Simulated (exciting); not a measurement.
# LiLuO2: the Lu L₃ edge from the Bethe–Salpeter equation, part 2 of 3

How far do the exchange and direct terms reshape the Lu L₃ edge of LiLuO2?

exciting sodium; X-ray absorption, core-level Bethe-Salpeter equation, exchange and statically screened direct term, Tamm-Dancoff, all-electron LAPW+lo LDA.

So far. Step 3 (A richer basis for the empty states): Against the first ground state the total energy moves by -12 meV an atom and the gap by -0.01 eV.

**4. Screening, kernels and BSE for Lu atom 1**

The absorber has 6 O at 2.22 Å (octahedral, site symmetry -3m).

The input, input.xml:

```
<input>
  <title>LiLuO2</title>
  <structure speciespath="." autormt="false" epslat="1.0e-5">
    <crystal>
      <basevect>3.0933263910 1.7859328245 9.5100967498</basevect>
      <basevect>-3.0933263910 1.7859328245 9.5100967498</basevect>
      <basevect>0.0000000000 -3.5718656490 9.5100967498</basevect>
    </crystal>
    <species speciesfile="Lu.xml" rmt="2.240">
      <atom coord="0.5000000000 0.5000000000 0.5000000000"/>
    </species>
    <species speciesfile="O.xml" rmt="1.831">
      <atom coord="0.7561130000 0.7561130000 0.7561130000"/>
      <atom coord="0.2438870000 0.2438870000 0.2438870000"/>
    </species>
    <species speciesfile="Li.xml" rmt="2.300">
      <atom coord="0.0000000000 0.0000000000 0.0000000000"/>
    </species>
  </structure>
  <groundstate do="skip" xctype="LDA_PW" ngridk="4 4 4" rgkmax="7" gmaxvr="14" nempty="8" swidth="0.001" maxscl="100" epsengy="1e-5"/>
  <xs xstype="BSE" ngridk="4 4 4" ngridq="4 4 4" vkloff="0.097 0.273 0.493" rgkmax="7" nempty="28" gqmax="3" lmaxapwwf="5" lmaxemat="3" broad="0.08599" tevout="true">
    <energywindow intv="335.129 336.746" points="439"/>
    <screening screentype="full" nempty="46"/>
    <BSE xas="true" xasspecies="1" xasatom="1" xasedge="L3" bsetype="singlet" nstlxas="1 24"/>
    <qpointset>
      <qpoint>0 0 0</qpoint>
    </qpointset>
    <plan>
      <doonly task="xsgeneigvec"/>
      <doonly task="writepmatxs"/>
      <doonly task="scrgeneigvec"/>
      <doonly task="scrwritepmat"/>
      <doonly task="screen"/>
      <doonly task="scrcoulint"/>
    </plan>
  </xs>
</input>
```

The input, input.xml for the exchange start (cutoff and plan only):

```
  gqmax="2"
  <plan>
    <doonly task="exccoulint"/>
  </plan>
```

The input, input.xml for the last start (plan only):

```
  <plan>
    <doonly task="bse"/>
  </plan>
```

Started as:

```
OMP_NUM_THREADS=1 mpirun -n 4 exciting
OMP_NUM_THREADS=1 mpirun -n 4 exciting
OMP_NUM_THREADS=4 exciting
```

Numbers of over 12 decimals in the logs are rounded to 6 here.

Log:

```text
| EXCITING SODIUM started for task xsgeneigvec ( 301)                          =
One-shot GS runs for BSE calculations
One-shot GS runs for k+qmt/2 grids
Info(xsgeneigvec): Generating eigenvectors for Q-point      1
Info(xsgeneigvec): Generation of eigenvectors finished
| EXCITING SODIUM started for task writepmatxs ( 320)                          =
Info(writepmatxs): Momentum matrix elements finished
| EXCITING SODIUM started for task scrgeneigvec ( 401)                         =
One-shot GS runs for BSE calculations
One-shot GS runs for k+qmt/2 grids
Info(xsgeneigvec): Generating eigenvectors for Q-point      1
Using screening GS parameters.
Info(xsgeneigvec): Generation of eigenvectors finished
| EXCITING SODIUM started for task scrwritepmat ( 420)                         =
Info(writepmatxs): Momentum matrix elements finished
Info(scrwritepmat): Momentum matrix elements for screening finished
| EXCITING SODIUM started for task screen ( 430)                               =
Info(screenlauncher): Calculating screening for unshifted q-grid.
Info(screenlauncher): Number of q points:      13
Info(screenlauncher): lowest (partially)  unoccupied state:     21
Info(screenlauncher): highest (partially) occupied state  :     20
Info(screenlauncher): number of occupied states considered:   20
Info(screenlauncher): number of unoccupied states considered:   47
Info(screenlauncher): Starting loop over q-points
Info(screenlauncher): Screening for unshifted q-grid finished
Info(screenlauncher): Screening finished
| EXCITING SODIUM started for task scrcoulint ( 440)                           =
Info(scrcoulintlauncher): Setting up screened Coulomb interaction matrix W.
Info(scrcoulintlauncher): Using momentum transfer vectors from list :   1 to  1
Info(scrcoulintlauncher): Calculating screened Coulomb interaction matrix W
Info(scrcoulintlauncher): Momentum transfer list index: iqmt=  1
Info(scrcoulintlauncher): Momentum transfer: vqmtl=   0.000   0.000   0.000
Info(scrcoulintlauncher): Calculating RR block of W
Info(scrcoulint): Inspecting occupations...
Info(setranges_modxs): Number of non-reduced k-points:       64
Info(setranges_modxs): Number of states considered:       49
Info(setranges_modxs): Number of (partially) occupied states:       46
Info(setranges_modxs): Highest (partially) occupied states:       20
Info(setranges_modxs): Number of (partially) unoccupied states:       29
Info(setranges_modxs): Lowest (partially) unoccupied states:       21
Info(scrcoulint): Selecting transitions...
Info(select_transitions): Inspecting transitions in the  band interval:
  lowest occupied state:   7
  highest occupied state:  10
  lowest unoccupied state:  21
  highest unoccupied state:  44
  Opening gap with a scissor of:      0.000/H      0.000/eV
Info(select_transitions): Number of participating transitions:    6144
Info(scrcoulint): Size of file SCCLI will be about     0.285645 GB
Info(scrcoulint): Using q-grid
Info(scrcoulint): Number of reduced q-points:     13
Info(scrcoulint): Number of non-reduced q-points:     64
Info(scrcoulint): Calculating W(G1,G2,qr) fourier coefficients
Info(scrcoulint): Calculating W matrix elements
Info(scrcoulintlauncher): Screened coulomb interaction finished for iqmt=   1
| EXCITING SODIUM started for task exccoulint ( 441)                           =
Info(exccoulintlauncher): Setting up exchange interaction matrix V.
Info(exccoulintlauncher): Using momentum transfer vectors from list :   1 to  1
Info(exccoulintlauncher):Calculating exchange interaction matrix V
Info(exccoulintlauncher): Momentum transfer list index: iqmt=  1
Info(exccoulintlauncher): Momentum transfer: vqmtl=   0.000   0.000   0.000
Info(exccoulintlauncher): Calculating RR block of V
Info(exccoulint): Inspecting occupations...
Info(setranges_modxs): Number of non-reduced k-points:       64
Info(setranges_modxs): Number of states considered:       49
Info(setranges_modxs): Number of (partially) occupied states:       46
Info(setranges_modxs): Highest (partially) occupied states:       20
Info(setranges_modxs): Number of (partially) unoccupied states:       29
Info(setranges_modxs): Lowest (partially) unoccupied states:       21
Info(exccoulint): Selecting transitions...
Info(select_transitions): Inspecting transitions in the  band interval:
  lowest occupied state:   7
  highest occupied state:  10
  lowest unoccupied state:  21
  highest unoccupied state:  44
  Opening gap with a scissor of:      0.000/H      0.000/eV
Info(select_transitions): Number of participating transitions:    6144
Info(exccoulint): Size of file EXCLI will be about     0.285645 GB
Info(exccoulint): Generating plane wave matrix elements for momentum transfer iqmt=   1
  Timing (in seconds)	   :     330.091
Info(exccoulint): Generating V matrix elements
Info(exccoulint): Zeroing Coulomb potential at G+qmt index:  1
Info(exccoulintlauncher): Exchange interaction finished for iqmt=   1
| EXCITING SODIUM started for task bse ( 445)                                  =
Info(bselauncher): Init time:    1.353669
Info(bselauncher): Setting up and diagonalizing BSE Hamiltonian.
Info(bselauncher): Using momentum transfer vectors from list :   1 to  1
Info(bselauncher): Distributing qmt-points over   1 processes.
Info(bselauncher): BSE type: singlet
Info(bselauncher): Momentum transfer list index: iqmt=  1
Info(bselauncher): Momentum transfer: vqmtl=   0.000   0.000   0.000
Info(bse): Inspecting occupations...
Info(setranges_modxs): Number of non-reduced k-points:       64
Info(setranges_modxs): Number of states considered:       49
Info(setranges_modxs): Number of (partially) occupied states:       46
Info(setranges_modxs): Highest (partially) occupied states:       20
Info(setranges_modxs): Number of (partially) unoccupied states:       29
Info(setranges_modxs): Lowest (partially) unoccupied states:       21
Info(select_transitions): Inspecting transitions in the  band interval:
  lowest occupied state:   7
  highest occupied state:  10
  lowest unoccupied state:  21
  highest unoccupied state:  44
  Opening gap with a scissor of:      0.000/H      0.000/eV
Info(select_transitions): Number of participating transitions:    6144
Info(bse): Selecting transitions...
Info(bse):bsegap (eV):  9131.475972
Info(bse): Assembling BSE matrix
  RR/RA blocks of global BSE-Hamiltonian:
  Size of the Hamiltonian:    6144
  Number of k-points:      64
  Distributing matrix to   1 processes
  Local matrix shape   6144 x  6144
Info(bse): max local RAM needed for BSE matrices ~     0.562500 GB
Info(setup_bse_block): Setting up RR part of hamiltonian
Info(setup_bse_block): Singlet spin state
Info(bse): Diagonalizing RR Hamiltonian (TDA)
Info(bse): Invoking Lapack routine ZHEEVR
      6144 eigen solutions found in the interval:
         i1=       1 i2=    6144
Info(bse): Writing excition energies and oscillator strengths to text file.
Info(makespectrum_dist): Making spectrum using formula for coupling with time reversed AR basis.
Info(makespectrum_dist): Using formalism for vanishing momentum transfer.
Info(writederived): Writing quantities derived from the macroscopic dielectric function.
Info(bselauncher): Spectrum finished for iqmt=  1
Info(bselauncher): All done for BSE type singlet
```

The job ended after 19 min (4 MPI ranks of Arm Neoverse V1, shared host).

Wall time by task: xsgeneigvec 9.8 s, writepmatxs 12 s, scrgeneigvec 5.4 s, scrwritepmat 3.8 s, screen 4.2 min, scrcoulint 6.4 min, exccoulint 5.6 min, bse 1.8 min.

The Lu L₃ spectrum of Lu atom 1 (energy from the Kohn–Sham onset, core level to the lowest empty state found on the meshes used, 9131.33 eV; the ground-state mesh sets it, and the shifted mesh has its lowest transition 0.15 eV above it; Im ε scaled to the maximum of the singlet run; cut below the end of the band set):

```
E (eV)  isotropic  ε ⊥ c  ε ∥ c
 -12.0       0.06   0.06   0.06
 -11.5       0.07   0.07   0.07
 -11.0       0.07   0.07   0.07
 -10.5       0.08   0.08   0.08
 -10.0       0.08   0.08   0.09
  -9.5       0.09   0.09   0.09
  -9.0       0.10   0.10   0.10
  -8.5       0.12   0.11   0.12
  -8.0       0.13   0.13   0.13
  -7.5       0.15   0.14   0.15
  -7.0       0.17   0.16   0.17
  -6.5       0.19   0.19   0.19
  -6.0       0.22   0.22   0.22
  -5.5       0.26   0.25   0.26
  -5.0       0.30   0.30   0.31
  -4.5       0.36   0.36   0.37
  -4.0       0.44   0.43   0.45
  -3.5       0.53   0.52   0.55
  -3.0       0.64   0.63   0.66
  -2.5       0.75   0.74   0.77
  -2.0       0.85   0.84   0.87
  -1.5       0.92   0.91   0.93
  -1.0       0.95   0.94   0.95
  -0.5       0.96   0.96   0.95
   0.0       0.96   0.97   0.95
   0.5       0.98   0.99   0.95
   1.0       0.99   1.01   0.96
   1.5       1.00   1.02   0.97
   2.0       0.99   1.00   0.96
   2.5       0.96   0.97   0.93
   3.0       0.91   0.92   0.89
   3.5       0.84   0.85   0.83
   4.0       0.77   0.77   0.76
   4.5       0.69   0.69   0.69
   5.0       0.62   0.62   0.63
   5.5       0.57   0.56   0.58
   6.0       0.52   0.52   0.53
   6.5       0.49   0.48   0.50
   7.0       0.46   0.45   0.47
   7.5       0.42   0.42   0.44
   8.0       0.39   0.39   0.41
   8.5       0.37   0.36   0.38
   9.0       0.34   0.33   0.35
   9.5       0.32   0.31   0.32
  10.0       0.30   0.30   0.30
  10.5       0.28   0.29   0.28
  11.0       0.28   0.28   0.27
  11.5       0.27   0.27   0.26
  12.0       0.26   0.27   0.25
  12.5       0.26   0.26   0.25
  13.0       0.25   0.26   0.24
  13.5       0.25   0.25   0.24
  14.0       0.24   0.24   0.23
  14.5       0.23   0.24   0.23
  15.0       0.23   0.23   0.22
  15.5       0.23   0.23   0.22
  16.0       0.22   0.22   0.22
  16.5       0.23   0.23   0.23
  17.0       0.23   0.23   0.23
  17.5       0.23   0.24   0.23
  18.0       0.24   0.24   0.24
  18.5       0.25   0.25   0.25
  19.0       0.26   0.26   0.26
  19.5       0.27   0.27   0.26
  20.0       0.27   0.27   0.26
  20.5       0.27   0.27   0.26
  21.0       0.26   0.26   0.25
  21.5       0.25   0.25   0.24
  22.0       0.24   0.24   0.23
  22.5       0.22   0.23   0.22
  23.0       0.21   0.21   0.21
```

Maxima (height): 1.4 eV (1.00) and 20.1 eV (0.27).

The Hamiltonian has 6144 rows. The lowest groups of eigenvalues and the brightest ones, on the scale above (the program counts from the shifted mesh's onset, 0.15 eV higher). Core spinors bring spin-forbidden partners, so dark means forbidden by spin or by symmetry, and the shifted mesh splits states that symmetry would keep together:

```
energy (eV)  states within 10 meV  relative strength
     -1.712                     4               1.00
     -1.691                     4               0.91
     -1.659                     4               0.90
     -0.464                     4              0.029
     -0.428                     4              0.034
     -0.329                     4              0.041
      0.948                     4               0.10
      0.961                     8               0.12
      1.582                     4               0.17
      1.806                     8               0.12
```

**5. Independent particles**

input.xml: that of step 4 with these lines changed.

```diff
@@ -23,3 +23,3 @@
     <screening screentype="full" nempty="46"/>
-    <BSE xas="true" xasspecies="1" xasatom="1" xasedge="L3" bsetype="singlet" nstlxas="1 24"/>
+    <BSE xas="true" xasspecies="1" xasatom="1" xasedge="L3" bsetype="IP" nstlxas="1 24"/>
     <qpointset>
@@ -28,8 +28,3 @@
     <plan>
-      <doonly task="xsgeneigvec"/>
-      <doonly task="writepmatxs"/>
-      <doonly task="scrgeneigvec"/>
-      <doonly task="scrwritepmat"/>
-      <doonly task="screen"/>
-      <doonly task="scrcoulint"/>
+      <doonly task="bse"/>
     </plan>
```

Started as:

```
OMP_NUM_THREADS=4 exciting
```

Log:

```text
| EXCITING SODIUM started for task bse ( 445)                                  =
Info(bselauncher): Init time:    1.356933
Info(bselauncher): Setting up and diagonalizing BSE Hamiltonian.
Info(bselauncher): Using momentum transfer vectors from list :   1 to  1
Info(bselauncher): Distributing qmt-points over   1 processes.
Info(bselauncher): BSE type: IP
Info(bselauncher): Momentum transfer list index: iqmt=  1
Info(bselauncher): Momentum transfer: vqmtl=   0.000   0.000   0.000
Info(bse): Inspecting occupations...
Info(setranges_modxs): Number of non-reduced k-points:       64
[...]
highest unoccupied state:  44
  Opening gap with a scissor of:      0.000/H      0.000/eV
Info(select_transitions): Number of participating transitions:    6144
Info(bse): Selecting transitions...
Info(bse):bsegap (eV):  9131.475972
Info(bse): IP requested, nothing much to do
Info(bse): Writing excition energies and oscillator strengths to text file.
Info(makespectrum_dist): Making spectrum using formula for coupling with time reversed AR basis.
Info(makespectrum_dist): Using formalism for vanishing momentum transfer.
Info(writederived): Writing quantities derived from the macroscopic dielectric function.
Info(bselauncher): Spectrum finished for iqmt=  1
Info(bselauncher): All done for BSE type IP
```

Run time: 3 s. Hardware: 4 threads.

Maxima (height): 6.7 eV (0.91) and 22.1 eV (0.35). The spectrum differs from the singlet run by 59 % r.m.s. Moving the earlier curve by +4.8 eV leaves 12 %. The highest maximum lies at 6.7 eV (0.91), against 1.4 eV (1.00).

**6. Exchange alone**

input.xml: that of step 5 with these lines changed.

```diff
@@ -23,3 +23,3 @@
     <screening screentype="full" nempty="46"/>
-    <BSE xas="true" xasspecies="1" xasatom="1" xasedge="L3" bsetype="IP" nstlxas="1 24"/>
+    <BSE xas="true" xasspecies="1" xasatom="1" xasedge="L3" bsetype="RPA" nstlxas="1 24"/>
     <qpointset>
```

Started as:

```
OMP_NUM_THREADS=4 exciting
```

Log:

```text
| EXCITING SODIUM started for task bse ( 445)                                  =
Info(bselauncher): Init time:    1.364831
Info(bselauncher): Setting up and diagonalizing BSE Hamiltonian.
Info(bselauncher): Using momentum transfer vectors from list :   1 to  1
Info(bselauncher): Distributing qmt-points over   1 processes.
Info(bselauncher): BSE type: RPA
Info(bselauncher): Momentum transfer list index: iqmt=  1
Info(bselauncher): Momentum transfer: vqmtl=   0.000   0.000   0.000
Info(bse): Inspecting occupations...
Info(setranges_modxs): Number of non-reduced k-points:       64
[...]
Info(setup_bse_block): Setting up RR part of hamiltonian
Info(setup_bse_block): Using RPA approximation
Info(bse): Diagonalizing RR Hamiltonian (TDA)
Info(bse): Invoking Lapack routine ZHEEVR
      6144 eigen solutions found in the interval:
         i1=       1 i2=    6144
Info(bse): Writing excition energies and oscillator strengths to text file.
Info(makespectrum_dist): Making spectrum using formula for coupling with time reversed AR basis.
Info(makespectrum_dist): Using formalism for vanishing momentum transfer.
Info(writederived): Writing quantities derived from the macroscopic dielectric function.
Info(bselauncher): Spectrum finished for iqmt=  1
Info(bselauncher): All done for BSE type RPA
```

Wall time 1.8 min (4 threads).

Maxima (height): 6.7 eV (0.91) and 22.1 eV (0.35). The spectrum is that of the independent-particle run within 1 %.

**7. Direct term alone**

input.xml: that of step 6 with these lines changed.

```diff
@@ -23,3 +23,3 @@
     <screening screentype="full" nempty="46"/>
-    <BSE xas="true" xasspecies="1" xasatom="1" xasedge="L3" bsetype="RPA" nstlxas="1 24"/>
+    <BSE xas="true" xasspecies="1" xasatom="1" xasedge="L3" bsetype="triplet" nstlxas="1 24"/>
     <qpointset>
```

Started as:

```
OMP_NUM_THREADS=4 exciting
```

Log:

```text
| EXCITING SODIUM started for task bse ( 445)                                  =
Info(bselauncher): Init time:    1.409757
Info(bselauncher): Setting up and diagonalizing BSE Hamiltonian.
Info(bselauncher): Using momentum transfer vectors from list :   1 to  1
Info(bselauncher): Distributing qmt-points over   1 processes.
Info(bselauncher): BSE type: triplet
Info(bselauncher): Momentum transfer list index: iqmt=  1
Info(bselauncher): Momentum transfer: vqmtl=   0.000   0.000   0.000
Info(bse): Inspecting occupations...
[...]
Info(setup_bse_block): Setting up RR part of hamiltonian
Info(setup_bse_block): Triplet spin state
Info(bse): Diagonalizing RR Hamiltonian (TDA)
Info(bse): Invoking Lapack routine ZHEEVR
      6144 eigen solutions found in the interval:
         i1=       1 i2=    6144
Info(bse): Writing excition energies and oscillator strengths to text file.
Info(makespectrum_dist): Making spectrum using formula for coupling with time reversed AR basis.
Info(makespectrum_dist): Using formalism for vanishing momentum transfer.
Info(writederived): Writing quantities derived from the macroscopic dielectric function.
Info(bselauncher): Spectrum finished for iqmt=  1
Info(bselauncher): All done for BSE type triplet
```

Wall time 1.8 min (4 threads).

Maxima (height): 1.4 eV (1.00) and 20.1 eV (0.27). The spectrum is that of the singlet run within 1 %.

[end of part 2 of 3]

[Banner, clock and machine lines of the logs are left out without a mark of their own.]

[Logs are printed without paths, hosts, clocks, repeated set-up lines and the standing remarks that a program may print on its own settings, such as how far it seeks lower states.]

[Hosts, paths, dates, database ids (printed as entryN), source tags and the programs' standing remarks are cut or masked in the printed files.]
